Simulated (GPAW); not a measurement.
# Magnetic state of HRh from several starts, part 2 of 2

Does HRh prefer parallel or opposed moments, or none?

GPAW 26.7.0; PBE; plane waves with GPAW's PAW setups, scalar-relativistic.

So far. Step 3 (Order 2, typed as antiferro q=(0,1/2,1/2) +-): It ends in the same state without moments as the first start; the 0.13 meV between them is numerical noise. Step 4 (Run 3 (no spin polarisation)): It ends in the same state without moments as the first start; the 3.8e-7 meV between them is numerical noise.

## 5. An attempt with other settings

An input with a fault is tried, to see how the program answers.

run.py

```python
import json
import numpy as np
from ase import Atoms
from ase.parallel import paropen, parprint
from gpaw import GPAW

atoms = Atoms(['H', 'Rh'],
    cell=[[0.0, 2.01247888, 2.01247888],
         [2.01247888, 0.0, 2.01247888],
         [2.01247888, 2.01247888, 0.0]],
    positions=[[0.5, 0.5, 0.5],
         [0.0, 0.0, 0.0]],
    pbc=True,
    magmoms=[0.0, 1.0])
atoms.calc = GPAW(mode={'name': 'pw', 'ecut': 550},
    xc='PBE',
    kpts={'size': (12, 12, 12), 'gamma': True},
    occupations={'name': 'fermi-dirac', 'width': 0.05},
    convergence={'density': 1e-05, 'energy': 1e-05},
    maxiter=75,
    symmetry={'tolerance': 1e-4},
    txt='run.txt')
e = atoms.get_potential_energy(force_consistent=True)
res = {'free_energy': e, 'energy_sigma0': atoms.get_potential_energy(), 'fermi_energy': atoms.calc.get_fermi_level()}
res['moments'] = atoms.get_magnetic_moments().tolist()
res['total'] = atoms.get_magnetic_moment()
parprint('site moments (muB):', np.round(res['moments'], 3))
parprint(f"total moment: {res['total']:.3f} muB")
parprint(f'free energy: {e:.6f} eV')
atoms.calc.write('run.gpw')
with paropen('results.json', 'w') as f:
    json.dump(res, f)
```

Run with:

```console
$ OMP_NUM_THREADS=1 python3 run.py > run.log
```

Numbers of over 12 decimals in the logs are rounded to 6 here.

Log:

```text
site moments (muB): [ 0. -0.]
total moment: -0.000 muB
free energy: 5.582990 eV

--- run.txt ---
Input parameters:
  mode=PW(ecut=550),
  convergence={'density': 1e-05, 'energy': 1e-05},
  kpts=MonkhorstPack(size=(12, 12, 12), gamma=True),
  maxiter=75,
  occupations=Occupations(name='fermi-dirac', width=0.05),
  symmetry=Symmetry(tolerance=0.0001),
  xc=XC(name='PBE')

Diagonalizing LCAO Hamiltonian
Converting LCAO to pw mode

         H
       Rh

Atoms  # Å, Bohr magnetons
|   | symbol |        x |        y |        z |    initial magnetic moments |
|---|--------|----------|----------|----------|-----------------------------|
| 0 |      H | 0.500000 | 0.500000 | 0.500000 | ( 0.0000,  0.0000,  0.0000) |
| 1 |     Rh | 0.000000 | 0.000000 | 0.000000 | ( 0.0000,  0.0000,  1.0000) |

Number of symmetries: 6

BZ-sampling:
  Number of BZ points: 1728
  Number of IBZ points: 189

  Monkhorst-Pack size: [12, 12, 12]
  Monkhorst-Pack shift: [0.041667, 0.041667, 0.041667]

Plane wave coefficients: 531
Cutoff: 550.0 eV

Spin-components: 2 (collinear spins)
Bands:           13
Projectors:      9
Spin-degeneracy: 1
Datatype:        complex128

Parallelization:
  kpt:    1
  domain: 1
  band:   1

Density:
  Valence electrons: 16.0
  Components: 2
  Grid points: [16 16 16]
  Charge: 0.0  # |e|

Potential:
  Grid points: [16 16 16]

[... setups left out ...]
Reference energy: -130147.137162  # eV

convergence criteria:
- Maximum integral of absolute [dens]ity change: 1e-05 electrons / valence electron
- Maximum [total energy] change in last 3 cyles: 1e-05 eV / valence electron
- Maximum integral of absolute [eigenst]ate change: 4e-08 eV^2 / valence electron
maximum number of iterations: 75

SCF iterations
|iter     |      energy | eigst |  dens |  magmom |
|---------|-------------|-------|-------|---------|
|iter:   1|       0s |    4.737915 | +0.35 |       |  +0.9941|
|iter:   2|       3s |    4.925536 | -2.04 | -0.86 |  +0.9564|
|iter:   3|       6s |    5.668604 | -0.99 | -0.89 |  +0.4380|
|iter:   4|       9s |    5.613765 | -1.84 | -1.50 |  +0.2278|
|iter:   5|      12s |    5.596429 | -2.73 | -1.80 |  +0.1361|
|iter:   6|      15s |    5.586936 | -2.59 | -2.07 |  +0.0256|
|iter:   7|      17s |    5.586812 | -4.54 | -2.84 |  +0.0097|
|iter:   8|      20s |    5.586785c| -5.46 | -3.13 |  -0.0001|
|iter:   9|      23s |    5.586772c| -5.64 | -3.42 |  -0.0000|
|iter:  10|      26s |    5.586771c| -7.04 | -4.20 |  -0.0001|
|iter:  11|      28s |    5.586771c| -7.59c| -4.91 |  -0.0000|
|iter:  12|      29s |    5.586771c| -8.42c| -5.50c|  -0.0000|

Converged in 12 steps
Energy contributions relative to reference atoms: (reference = -130147.137162)

Energy contributions:
  Kinetic:          98.046196
  Coulomb:         -74.370775
  Zero:             -0.185198
  External:          0.000000
  Xc:              -17.899671
  Entropy:          -0.007562
  Spinorbit:         0.000000
  ----------------------------
  Free energy:       5.582990
  Extrapolated:      5.586771

dipole moment: (-12.454275, -12.454275, -12.454275)  # |e|*Ang

Total magnetic moment: (0.000000, 0.000000, -0.000006)

Local magnetic moments
|        x |        y |         z |
|----------|----------|-----------|
| 0.000000 | 0.000000 |  0.000001 |  # H    0
| 0.000000 | 0.000000 | -0.000001 |  # Rh   1

Fermi level: 9.725
Eigenvalues  # (at kpt = [-0.000, -0.000, -0.000])
| band index |      eig [eV] | occ [0-1] |      eig [eV] | occ [0-1] |
|------------|---------------|-----------|---------------|-----------|
|          0 |       -38.440 |     1.000 |       -38.440 |     1.000 |
|          1 |       -36.031 |     1.000 |       -36.031 |     1.000 |
|          2 |       -36.031 |     1.000 |       -36.031 |     1.000 |
|          3 |         0.269 |     1.000 |         0.269 |     1.000 |
|          4 |         4.344 |     1.000 |         4.344 |     1.000 |
|          5 |         6.800 |     1.000 |         6.800 |     1.000 |
|          6 |         6.800 |     1.000 |         6.800 |     1.000 |
|          7 |         8.643 |     1.000 |         8.643 |     1.000 |
|          8 |         8.643 |     1.000 |         8.643 |     1.000 |
|          9 |        23.457 |     0.000 |        23.457 |     0.000 |
|         10 |        29.683 |     0.000 |        29.683 |     0.000 |
|         11 |        29.683 |     0.000 |        29.683 |     0.000 |
|         12 |        30.299 |     0.000 |        30.299 |     0.000 |

No gap
No difference between direct/indirect transitions
```

The job ended after 37 s (1 MPI rank of Intel Xeon Platinum 8559C (Emerald Rapids), shared host; peak memory 0.19 GiB).

Convergence was reached, yet the input spoils the result.

The fault in the input: positions typed as Cartesian.

The largest moment is 0 μB against 0 μB in the first run, and the free energy lies +16.1 eV from it.

Fractions read as ångström crowd the atoms near the origin; scaled_positions is the keyword for fractions.

## 6. Energies of the orders

These are free energies at a smearing of 0.05 eV, so its entropy term is in the differences. They are divided by the number of seeded atoms, so that cells of unlike size compare. Wavevectors q in the names are fractions of the reciprocal vectors of the first run's cell.

Orders:

| start | final state | typed order kept | energy over the lowest (meV a seeded atom) | largest site moment (μB) | net moment (μB a primitive cell) | mesh matched | CPU time (s) |
| --- | --- | --- | --- | --- | --- | --- | --- |
| ferro + | non-magnetic | no | 0.1281 | 3.62e-4 | 3.58e-4 | yes | 28.63 |
| antiferro q=(0,1/2,1/2) +- | non-magnetic | no | 0 | 0 | 0 | yes | 310.7 |
| no spin polarisation | non-magnetic | - | 0.1281 | 0 | 0 | yes | 8.01 |

## 7. Summary of results

| Quantity | Value |
| --- | --- |
| lowest state found | non-magnetic (typed antiferro q=(0,1/2,1/2) +-) |
| largest site moment | 0 μB |

The lowest state carries no moment above 0.15 μB, and no start kept one. Only 3 starts are shown; other collinear patterns, canted and longer-period orders are not.

[Logs and program files are shortened in this print: banners, set-up blocks, solver, clock and traceback lines can be left out without a mark of their own.]

[Logs are printed without paths, hosts, clocks, repeated set-up lines and the standing remarks that a program may print on its own settings, such as how far it seeks lower states.]

[Hosts, paths, dates, database ids (printed as entryN), source tags and the programs' standing remarks are cut or masked in the printed files.]

[Where a cell is said to come from a database of computed structures, the database is the Materials Project.]
